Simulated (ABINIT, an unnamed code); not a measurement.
# SrCd2P2 (P-3m1): G0W0 on several meshes in ABINIT, part 2 of 2

How does the mesh move the gap of SrCd2P2 (P-3m1)?

ABINIT 10.8.3; LDA and many-body steps on it, plane waves. Known limits of the many-body steps: not at the basis limit; screening runs away on this mesh; no spin-orbit coupling; coarse k mesh.

So far. Step 4 (3×3×2): The gap on the mesh goes from 0.51 eV to 1.19 eV, a correction of +0.68 eV. Step 5 (Empty states on the mesh, 3×3×1 mesh, 155 bands): On this mesh the gap is 0.509 eV.

### 7. 3×3×1

This step: G0W0 on LDA, plane waves, norm-conserving pseudopotentials.

Input file run.abi:

```
acell 3*1.0 Angstrom
rprim 
  4.359522220972 0.000000000007 0.000000000000
  -2.179761110492 3.775456991721 0.000000000000
  0.000000000000 0.000000000000 7.311534070000
ntypat 3
znucl 38 48 15
natom 5
typat 1 2 2 3 3
xred 
  0.000000000000 0.000000000000 0.000000000000
  0.333333333333 0.666666666667 0.634871280000
  0.666666666667 0.333333333333 0.365128720000
  0.666666666667 0.333333333333 0.745674790000
  0.333333333333 0.666666666667 0.254325210000
pp_dirpath "pseudos"
pseudos "Sr.upf, Cd.upf, P.upf"
ecut 47
ngkpt 3 3 1
nshiftk 1
shiftk 0 0 0
kptopt 1
chksymbreak 0
istwfk *1
occopt 1
irdwfk 1
optdriver 4
nband 141
gwcalctyp 0
ecutsigx 47
symsigma 1
nkptgw 1
kptgw 
  0.0000000000 0.0000000000 0.0000000000
bdgw 
  29 32
ecuteps 5.2
irdscr 1
ppmodel 1
indata_prefix "in"
outdata_prefix "out"
tmpdata_prefix "tmp"
```

Run with:

```
$ OMP_NUM_THREADS=1 mpirun -n 8 abinit run.abi > log
```

Numbers of over 12 decimals in the logs are rounded to 6 here.

Output:

```text
.Version 10.8.3 of ABINIT. v10.8.2 released Aug 2026.

 Symmetries : space group P-3 m 1 (#164); Bravais hP (primitive hexag.)
[... echo of the input left out ...]
== DATASET  1 ==================================================================
-   mpi_nproc: 8, omp_nthreads: 1 (-1 if OMP is not activated)

--- !DatasetInfo
iteration_state: {dtset: 1, }
dimensions: {natom: 5, nkpt: 3, mband: 141, nsppol: 1, nspinor: 1, nspden: 1, mpw: 12520, }
cutoff_energies: {ecut:  47.0, pawecutdg:  -1.0, }
electrons: {nelect:   6.00000000E+01, charge:   0.00000000E+00, occopt:   1.00000000E+00, tsmear:   1.00000000E-02, }

 SIGMA: Calculation of the GW corrections

 Based on a program developped by R.W. Godby, V. Olevano, G. Onida, and L. Reining.
 Incorporated in ABINIT by V. Olevano, G.-M. Rignanese, and M. Torrent.
.Using double precision arithmetic ; gwpc =  8

[... cell and pseudopotentials left out ...]
--------------------------------------------------------------------------------

 ==== K-mesh for the wavefunctions ====
 Number of points in the irreducible wedge :     3
[... list of points left out ...]
 Together with 12 symmetry operations and time-reversal symmetry
 yields     9 points in the full Brillouin Zone.

 ==== Q-mesh for screening function ====
 Number of points in the irreducible wedge :     3
[... list of points left out ...]
 Together with 12 symmetry operations and time-reversal symmetry
 yields     9 points in the full Brillouin Zone.

 vcoul_init : cutoff-mode = AUXILIARY_FUNCTION
 q-points for optical limit:   1
     1)      0.000010    0.000020    0.000030
 setmesh: FFT mesh size selected  =    45x   45x   90
          total number of points  =       182250

 Number of electrons calculated from density =   60.0000; Expected =   60.0000
[...]
number of k-points in IBZ                           3
 number of q-points in IBZ                           3
 number of symmetry operations                      12
 number of k-points in BZ                            9
 number of q-points in BZ                            9
 number of frequencies for dSigma/dE                 9
 frequency step for dSigma/dE [eV]                0.25
 number of omega for Sigma on real axis              0
 max omega for Sigma on real axis  [eV]           0.00
 zcut for avoiding poles [eV]                     0.10

 EPSILON^-1 parameters (SCR file):
 dimension of the eps^-1 matrix on file            465
 dimension of the eps^-1 matrix used               465
 number of plane-waves for wavefunctions         12505
 number of bands                                   141
 number of q-points in IBZ                           3
 number of frequencies                               2
 number of real frequencies                          1
 number of imag frequencies                          1

 matrix elements of self-energy operator (all in [eV])

 Perturbative Calculation

--- !SelfEnergy_ee
iteration_state: {dtset: 1, }
kpoint     : [   0.000,    0.000,    0.000, ]
spin       : 1
KS_gap     :    0.509
QP_gap     :    1.109
Delta_QP_KS:    0.600
data: !SigmaeeData |
     Band     E0 <VxcDFT>   SigX SigC(E0)      Z dSigC/dE  Sig(E)    E-E0       E
       29   6.796 -13.052 -14.955   1.673   0.775  -0.291 -13.230  -0.178   6.618
       30   6.796 -13.052 -14.955   1.673   0.775  -0.291 -13.230  -0.178   6.618
       31   7.305 -10.828  -6.452  -3.841   0.791  -0.264 -10.405   0.422   7.727
       32   7.520 -12.472  -8.082  -3.538   0.792  -0.263 -11.798   0.674   8.194

== END DATASET(S) ==============================================================
================================================================================

 -outvars: echo values of variables after computation  --------
           etotal      0.0000000000E+00
            nband         141
             nkpt           3
          spgroup         164
 [... the other variables as echoed above ...]

 Calculation completed.
```

Numbers from this step:

```yaml
g0w0_gap_on_the_points_computed: 1.109 eV
starting_gap_on_the_mesh: 0.5089 eV
k_of_the_valence_top: 0, 0, 0
k_of_the_conduction_bottom: 0, 0, 0
z_at_the_valence_top: 0.775
z_at_the_conduction_bottom: 0.791
least_direct_g0w0_gap_on_the_computed_points: 1.109 eV
```

Against G0W0 in ABINIT (3×3×2 mesh, 141 bands, screening to 141.5 eV, Godby-Needs plasmon pole), the gap moves by −0.077 eV.

### 8. Side by side

| run | mesh | bands | screening cutoff (eV) | DFT gap (eV) | gap on the mesh (eV) | direct (eV) | ε∞ used |
| --- | --- | --- | --- | --- | --- | --- | --- |
| 3×3×2 | 3×3×2 | 141 | 141.5 | 0.509 | 1.186 | 1.186 | 96.24 |
| 3×3×1 | 3×3×1 | 141 | 141.5 | 0.509 | 1.109 | 1.109 | 160.43 |

### 9. Outcome

| Property | Result |
| --- | --- |
| 3×3×2 | 1.186 eV |
| 3×3×1 | 1.109 eV |
| known limits | not at the basis limit; screening runs away on this mesh; no spin-orbit coupling; coarse k mesh |

In words: 3×3×1: −0.077 eV against 3×3×2. Bands and cutoff are finite, so the gap is not at the basis limit. The miss can reach some tenths of an eV and take either sign; the mesh is an error of its own. In the G0W0 runs levels were corrected at 1 k point alone, so a gap called «on the mesh» is the least over those, and an edge elsewhere would be missed. The 3×3×2 mesh is coarse for this cell, which bears on the long-range parts of exchange and screening. On this mesh the RPA ε∞ passes 90, more than nearly any semiconductor shows; a coarse mesh does this where one point with a narrow direct gap carries much weight. The screening is then too strong, and the G0W0 gap should not be taken as the material's. The many-body steps are scalar-relativistic: spin-orbit coupling is not in them.

[Paths, hosts, dates, memory and timing lines, banners, echoed tables and standing remarks are left out of the program output.]

[Logs are printed without paths, hosts, clocks, repeated set-up lines and the standing remarks that a program may print on its own settings, such as how far it seeks lower states.]

[Runs of the session that timed out or met a known fault of the program may be left out.]

[Hosts, paths, dates, database ids (printed as entryN), source tags and the programs' standing remarks are cut or masked in the printed files.]

[G0W0 gaps are taken among the corrected bands and points alone; a level outside them can change the order at an edge.]

[Where the unnamed code stands beside ABINIT at settings called matched, ABINIT's density can come from a denser mesh and the files from another edition; pairs whose starting gaps differed by over 0.03 eV were left out, so agreement reads better than it is.]
